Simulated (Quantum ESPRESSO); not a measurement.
# Bands by layer and vacuum level of the (001) face of SrAlSi (slab Sr3Al4Si4), part 5 of 6

How far below the vacuum do the levels of the (001) face of SrAlSi (slab Sr3Al4Si4) lie, and where along the normal do they sit?

Quantum ESPRESSO 7.5; DFT, PBEsol, plane waves, ultrasoft GBRV pseudopotentials, scalar-relativistic.

So far. Step 2 (The crystal that the slab is cut from): The run ends at a pressure of -1.45 GPa.

## 7. Constant-energy maps: self-consistent run

Analysers record intensity over the zone at fixed energy, so the same weights are taken on a square grid of wave vectors.

scf.in reads:

```
&control
  calculation = 'scf'
  prefix = 'pes'
  outdir = './tmp'
  pseudo_dir = './pp'
  tprnfor = .true.
/
&system
  ibrav = 0
  nat = 11
  ntyp = 3
  ecutwfc = 40.0
  ecutrho = 200.0
  occupations = 'smearing'
  nbnd = 39
  smearing = 'fd'
  degauss = 0.00367
/
&electrons
  conv_thr = 1.1e-08
  mixing_beta = 0.3
  electron_maxstep = 120
  mixing_mode = 'local-TF'
/
ATOMIC_SPECIES
Al 26.9815 al_pbesol_v1.uspp.F.UPF
Si 28.0850 si_pbesol_v1.uspp.F.UPF
Sr 87.6200 sr_pbesol_v1.uspp.F.UPF
CELL_PARAMETERS angstrom
 4.249780360 0.000000000 0.000000000
 -2.124890180 3.680416030 0.000000000
 0.000000000 0.000000000 28.338487360
ATOMIC_POSITIONS crystal
Al 0.333333330 0.666666670 0.757076330
Si 0.666666670 0.333333330 0.746528960
Sr 0.000000000 0.000000000 0.670403460
Al 0.333333330 0.666666670 0.584328710
Si 0.666666670 0.333333330 0.584328710
Sr 0.000000000 0.000000000 0.500000000
Al 0.333333330 0.666666670 0.415671290
Si 0.666666670 0.333333330 0.415671290
Sr 0.000000000 0.000000000 0.329596540
Al 0.333333330 0.666666670 0.242923670
Si 0.666666670 0.333333330 0.253471040
K_POINTS automatic
12 12 1 0 0 0
```

Started as:

```
> OMP_NUM_THREADS=1 mpirun -n 8 pw.x -nk 8 -in scf.in > scf.out
```

The program printed:

```text
[banner, memory and clock lines left out]
Program PWSCF v.7.5 starts

          URL

     Message from routine setup:
     using ibrav=0 with symmetry is DISCOURAGED, use correct ibrav instead

     G-vector sticks info

     bravais-lattice index     =            0
     lattice parameter (alat)  =       8.0309  a.u.
     unit-cell volume          =    2991.1395 (a.u.)^3
     number of atoms/cell      =           11
     number of atomic types    =            3
     number of electrons       =        58.00
     number of Kohn-Sham states=           39
     kinetic-energy cutoff     =      40.0000  Ry
     charge density cutoff     =     200.0000  Ry
     scf convergence threshold =      1.1E-08
     mixing beta               =       0.3000
     number of iterations used =            8  local-TF  mixing
     Exchange-correlation= SLA  PW   PSX  PSC
                           (   1   4  10   8   0   0   0)

     celldm(1)=   8.030921  celldm(2)=   0.000000  celldm(3)=   0.000000
     celldm(4)=   0.000000  celldm(5)=   0.000000  celldm(6)=   0.000000

     crystal axes: (cart. coord. in units of alat)
               a(1) = (   1.000000   0.000000   0.000000 )
               a(2) = (  -0.500000   0.866025   0.000000 )
               a(3) = (   0.000000   0.000000   6.668224 )

     reciprocal axes: (cart. coord. in units 2 pi/alat)
               b(1) = (  1.000000  0.577351 -0.000000 )
               b(2) = (  0.000000  1.154701  0.000000 )
               b(3) = (  0.000000 -0.000000  0.149965 )

     PseudoPot. # 1 for Al read from file:
     ./pp/al_pbesol_v1.uspp.F.UPF
     Pseudo is Ultrasoft + core correction, Zval =  3.0
     Generated by new atomic code, or converted to UPF format
     Using radial grid of  893 points,  3 beta functions with:
                l(1) =   0
                l(2) =   1
                l(3) =   2
     Q(r) pseudized with  8 coefficients,  rinner =    0.900   0.900   0.900
                                                       0.900   0.900

     PseudoPot. # 2 for Si read from file:
     ./pp/si_pbesol_v1.uspp.F.UPF
     Pseudo is Ultrasoft + core correction, Zval =  4.0
     Generated by new atomic code, or converted to UPF format
     Using radial grid of  899 points,  6 beta functions with:
                l(1) =   0
                l(2) =   0
                l(3) =   1
                l(4) =   1
                l(5) =   2
                l(6) =   2
     Q(r) pseudized with  8 coefficients,  rinner =    0.900   0.900   0.900
                                                       0.900   0.900

     PseudoPot. # 3 for Sr read from file:
     ./pp/sr_pbesol_v1.uspp.F.UPF
     Pseudo is Ultrasoft + core correction, Zval = 10.0
     Generated by new atomic code, or converted to UPF format
     Using radial grid of  883 points,  6 beta functions with:
                l(1) =   0
                l(2) =   0
                l(3) =   1
                l(4) =   1
                l(5) =   2
                l(6) =   2
     Q(r) pseudized with  6 coefficients,  rinner =    1.400   1.400   1.400
                                                       1.400   1.400

     atomic species   valence    mass     pseudopotential
     Al                3.00    26.98150     Al( 1.00)
     Si                4.00    28.08500     Si( 1.00)
     Sr               10.00    87.62000     Sr( 1.00)

     12 Sym. Ops. (no inversion) found

   Cartesian axes

     site n.     atom                  positions (alat units)
         1        Al     tau(   1) = (  -0.0000000   0.5773500   5.0483545  )
         2        Si     tau(   2) = (   0.5000000   0.2886750   4.9780223  )
         3        Sr     tau(   3) = (   0.0000000   0.0000000   4.4704004  )
         4        Al     tau(   4) = (  -0.0000000   0.5773500   3.8964347  )
         5        Si     tau(   5) = (   0.5000000   0.2886750   3.8964347  )
         6        Sr     tau(   6) = (   0.0000000   0.0000000   3.3341120  )
         7        Al     tau(   7) = (  -0.0000000   0.5773500   2.7717893  )
         8        Si     tau(   8) = (   0.5000000   0.2886750   2.7717893  )
         9        Sr     tau(   9) = (   0.0000000   0.0000000   2.1978236  )
        10        Al     tau(  10) = (  -0.0000000   0.5773500   1.6198694  )
        11        Si     tau(  11) = (   0.5000000   0.2886750   1.6902017  )

     number of k points=    19  Fermi-Dirac smearing, width (Ry)=  0.0037
                       cart. coord. in units 2pi/alat
        k(    1) = (   0.0000000   0.0000000   0.0000000), wk =   0.0138889
        k(    2) = (   0.0000000   0.0962251   0.0000000), wk =   0.0833333
        k(    3) = (   0.0000000   0.1924502   0.0000000), wk =   0.0833333
        k(    4) = (   0.0000000   0.2886753   0.0000000), wk =   0.0833333
        k(    5) = (   0.0000000   0.3849004   0.0000000), wk =   0.0833333
        k(    6) = (   0.0000000   0.4811254   0.0000000), wk =   0.0833333
        k(    7) = (   0.0000000  -0.5773505   0.0000000), wk =   0.0416667
        k(    8) = (   0.0833333   0.1443376   0.0000000), wk =   0.0833333
        k(    9) = (   0.0833333   0.2405627   0.0000000), wk =   0.1666667
        k(   10) = (   0.0833333   0.3367878   0.0000000), wk =   0.1666667
        k(   11) = (   0.0833333   0.4330129   0.0000000), wk =   0.1666667
        k(   12) = (   0.0833333   0.5292380   0.0000000), wk =   0.1666667
        k(   13) = (   0.1666667   0.2886753   0.0000000), wk =   0.0833333
        k(   14) = (   0.1666667   0.3849004   0.0000000), wk =   0.1666667
        k(   15) = (   0.1666667   0.4811254   0.0000000), wk =   0.1666667
        k(   16) = (   0.1666667   0.5773505   0.0000000), wk =   0.0833333
        k(   17) = (   0.2500000   0.4330129   0.0000000), wk =   0.0833333
        k(   18) = (   0.2500000   0.5292380   0.0000000), wk =   0.1666667
        k(   19) = (   0.3333333   0.5773505   0.0000000), wk =   0.0277778

     Dense  grid:   142585 G-vectors     FFT dimensions: (  40,  40, 243)

     Smooth grid:   102059 G-vectors     FFT dimensions: (  36,  36, 216)

     Initial potential from superposition of free atoms

     starting charge      57.8957, renormalised to      58.0000

     negative rho (up, down):  1.931E-01 0.000E+00
     Starting wfcs are   71 randomized atomic wfcs

     per-process dynamical memory:   134.1 Mb

     Self-consistent Calculation

     iteration #  1     ecut=    40.00 Ry     beta= 0.30
     Davidson diagonalization with overlap
     ethr =  1.00E-02,  avg # of iterations =  3.6

     Threshold (ethr) on eigenvalues was too large:
     Diagonalizing with lowered threshold

[...]
ethr =  1.71E-08,  avg # of iterations =  2.0

     negative rho (up, down):  1.996E-01 0.000E+00

     total energy              =    -275.22993055 Ry
     estimated scf accuracy    <       0.00000149 Ry

     iteration # 14     ecut=    40.00 Ry     beta= 0.30
     Davidson diagonalization with overlap
     ethr =  2.57E-09,  avg # of iterations =  2.3

     negative rho (up, down):  1.997E-01 0.000E+00

     total energy              =    -275.22993130 Ry
     estimated scf accuracy    <       0.00000067 Ry

     iteration # 15     ecut=    40.00 Ry     beta= 0.30
     Davidson diagonalization with overlap
     ethr =  1.15E-09,  avg # of iterations =  2.0

     negative rho (up, down):  1.997E-01 0.000E+00

     total energy              =    -275.22993124 Ry
     estimated scf accuracy    <       0.00000026 Ry

     iteration # 16     ecut=    40.00 Ry     beta= 0.30
     Davidson diagonalization with overlap
     ethr =  4.49E-10,  avg # of iterations =  2.2

     negative rho (up, down):  1.997E-01 0.000E+00

     total energy              =    -275.22993129 Ry
     estimated scf accuracy    <       0.00000005 Ry

     iteration # 17     ecut=    40.00 Ry     beta= 0.30
     Davidson diagonalization with overlap
     ethr =  8.17E-11,  avg # of iterations =  2.3

     negative rho (up, down):  1.997E-01 0.000E+00

     total energy              =    -275.22993130 Ry
     estimated scf accuracy    <       0.00000003 Ry

     iteration # 18     ecut=    40.00 Ry     beta= 0.30
     Davidson diagonalization with overlap
     ethr =  5.27E-11,  avg # of iterations =  2.1

     negative rho (up, down):  1.997E-01 0.000E+00

     End of self-consistent calculation

          k = 0.0000 0.0000 0.0000 ( 12593 PWs)   bands (ev):

   -33.0024 -32.8861 -32.8861 -15.1823 -15.0481 -15.0419 -14.9693 -14.9693
   -14.8619 -14.8619 -14.8619 -14.8619  -7.3345  -7.0680  -6.4170  -6.3965
    -1.6134  -0.8567   0.1108   0.6942   1.0383   1.0383   1.2042   1.2042
     1.8650   1.8650   1.8725   1.8725   2.6272   3.2960   3.3912   3.7154
     3.7154   3.8023   4.0517   4.1452   4.1453   4.2160   4.8118

          k = 0.0000 0.0962 0.0000 ( 12690 PWs)   bands (ev):

   -33.0016 -32.8853 -32.8853 -15.1787 -15.0447 -15.0388 -14.9829 -14.9723
   -14.8758 -14.8758 -14.8650 -14.8650  -7.2641  -7.0080  -6.3562  -6.3382
    -1.5264  -0.7839   0.1567   0.4772   0.6172   0.7050   0.9438   1.0540
     1.2922   1.3166   1.7419   1.7428   2.7375   3.4389   3.6519   3.8916
     4.0041   4.0515   4.1585   4.3444   4.5820   4.6359   4.6979

          k = 0.0000 0.1925 0.0000 ( 12720 PWs)   bands (ev):

   -32.9996 -32.8833 -32.8832 -15.1688 -15.0359 -15.0301 -15.0193 -14.9805
   -14.9134 -14.9133 -14.8733 -14.8733  -7.0573  -6.8323  -6.1766  -6.1648
    -1.2769  -0.6260  -0.5671  -0.3607   0.1575   0.2143   0.4890   0.7155
     0.7228   0.8564   1.4727   1.4730   2.7221   3.1633   3.6046   3.8362
     3.9914   4.3336   4.4552   4.6636   4.8040   4.8295   5.0781

          k = 0.0000 0.2887 0.0000 ( 12776 PWs)   bands (ev):

   -32.9968 -32.8804 -32.8804 -15.1553 -15.0701 -15.0220 -15.0181 -14.9918
   -14.9637 -14.9637 -14.8847 -14.8846  -6.7286  -6.5546  -5.8883  -5.8832
    -1.6109  -1.4845  -0.9469  -0.8039  -0.7172  -0.2038   0.3786   0.4539
     0.6993   0.9666   1.1914   1.1915   2.4469   2.8148   2.9687   3.7235
     3.9714   4.0577   4.1747   4.8101   4.8545   5.3157   5.4589

          k = 0.0000 0.3849 0.0000 ( 12800 PWs)   bands (ev):

[...]
3.7238   3.8150   4.1082   4.5796   4.6137   5.5430   5.5587

          k = 0.0000 0.4811 0.0000 ( 12806 PWs)   bands (ev):

[...]
3.3813   3.6355   3.7296   4.1245   5.2309   5.5351   6.1139

          k = 0.0000-0.5774 0.0000 ( 12802 PWs)   bands (ev):

[...]
3.1739   3.5626   3.6123   3.9584   5.5152   5.6984   5.9290

          k = 0.0833 0.1443 0.0000 ( 12692 PWs)   bands (ev):

[...]
4.0813   4.2308   4.2825   4.5627   4.6731   4.7733   4.9575

          k = 0.0833 0.2406 0.0000 ( 12752 PWs)   bands (ev):

[...]
4.0396   4.1823   4.4204   4.6608   4.8398   5.0864   5.1703

          k = 0.0833 0.3368 0.0000 ( 12778 PWs)   bands (ev):

[...]
4.2143   4.2288   4.2645   4.4467   4.6923   5.1674   5.5246

          k = 0.0833 0.4330 0.0000 ( 12794 PWs)   bands (ev):

[...]
3.8206   4.0576   4.0809   4.1463   4.8472   5.5118   5.9176

          k = 0.0833 0.5292 0.0000 ( 12784 PWs)   bands (ev):

[...]
3.4260   3.7548   3.9124   4.0189   5.4485   5.6934   5.8936

          k = 0.1667 0.2887 0.0000 ( 12782 PWs)   bands (ev):

[...]
4.0511   4.4389   4.7855   4.7872   4.8660   5.2717   5.2842

          k = 0.1667 0.3849 0.0000 ( 12801 PWs)   bands (ev):

[...]
4.0188   4.2453   4.8239   4.8490   4.9157   5.4170   5.5690

          k = 0.1667 0.4811 0.0000 ( 12799 PWs)   bands (ev):

[...]
3.8932   4.1304   4.6893   4.8708   5.1229   5.6612   5.6742

          k = 0.1667 0.5774 0.0000 ( 12800 PWs)   bands (ev):

[...]
3.8003   4.0583   4.6033   4.8496   5.4314   5.6438   5.8865

          k = 0.2500 0.4330 0.0000 ( 12796 PWs)   bands (ev):

[...]
4.1442   4.8655   5.0491   5.1886   5.4601   5.7155   5.7481

          k = 0.2500 0.5292 0.0000 ( 12789 PWs)   bands (ev):

   -32.9901 -32.8737 -32.8737 -15.1307 -15.1237 -15.0733 -15.0256 -15.0253
   -14.9918 -14.9893 -14.9672 -14.9671  -5.4683  -5.4443  -4.7210  -4.7210
    -3.4202  -3.4122  -2.6991  -2.6989  -1.5792  -1.3009  -0.5373  -0.5136
     0.6562   0.9220   1.5686   1.8391   1.8638   2.0676   3.0068   3.1698
     4.4220   4.9008   5.1043   5.1781   5.6140   5.7827   5.8756

          k = 0.3333 0.5774 0.0000 ( 12780 PWs)   bands (ev):

   -32.9897 -32.8733 -32.8733 -15.1219 -15.1064 -15.1057 -15.0028 -15.0026
   -14.9983 -14.9982 -14.9901 -14.9877  -5.3578  -5.3239  -4.6040  -4.6040
    -3.5214  -3.4730  -2.7837  -2.7837  -1.8306  -1.4847  -0.7088  -0.6778
     0.7791   1.0441   1.5446   1.8929   1.9736   2.0161   2.9469   3.0214
     4.7142   4.7671   5.2622   5.5751   5.7300   5.7610   6.1669

     the Fermi energy is     2.2668 ev

!    total energy              =    -275.22993130 Ry
     estimated scf accuracy    <          5.9E-09 Ry
     smearing contrib. (-TS)   =      -0.00201384 Ry
     internal energy E=F+TS    =    -275.22791746 Ry

     The total energy is F=E-TS. E is the sum of the following terms:
     one-electron contribution =   -1271.16507580 Ry
     hartree contribution      =     645.56919750 Ry
     xc contribution           =     -88.05721419 Ry
     ewald contribution        =     438.42517503 Ry

     convergence has been achieved in  18 iterations

     negative rho (up, down):  1.997E-01 0.000E+00

     Forces acting on atoms (cartesian axes, Ry/au):

     atom    1 type  1   force =     0.00000000    0.00000000   -0.00068466
     atom    2 type  2   force =    -0.00000000   -0.00000000   -0.00047816
     atom    3 type  3   force =     0.00000000    0.00000000   -0.00019181
     atom    4 type  1   force =     0.00000000    0.00000000   -0.00162875
     atom    5 type  2   force =    -0.00000000   -0.00000000   -0.00271950
     atom    6 type  3   force =     0.00000000    0.00000000    0.00000000
     atom    7 type  1   force =     0.00000000   -0.00000000    0.00162875
     atom    8 type  2   force =     0.00000000    0.00000000    0.00271950
     atom    9 type  3   force =     0.00000000    0.00000000    0.00019181
     atom   10 type  1   force =     0.00000000    0.00000000    0.00068466
     atom   11 type  2   force =     0.00000000   -0.00000000    0.00047816

     Total force =     0.004644     Total SCF correction =     0.000046

     XML data file, charge density, pseudopotentials, collected wavefunctions

                                        0.00s GPU  (     233 calls)
```

Run time: 70 s. Hardware: 8 MPI ranks of Arm Neoverse V2, shared host; 9.3 min of CPU time.

(Part 5 of 6 ends here.)

[Logs are printed without paths, hosts, clocks, repeated set-up lines and the standing remarks that a program may print on its own settings, such as how far it seeks lower states.]

[Hosts, paths, dates, database ids (printed as entryN), source tags and the programs' standing remarks are cut or masked in the printed files.]

[Maps of the electrostatic potential energy from the unnamed code leave out the sawtooth potential of an applied field or a dipole correction, so their vacuum need not be flat; work functions include it.]
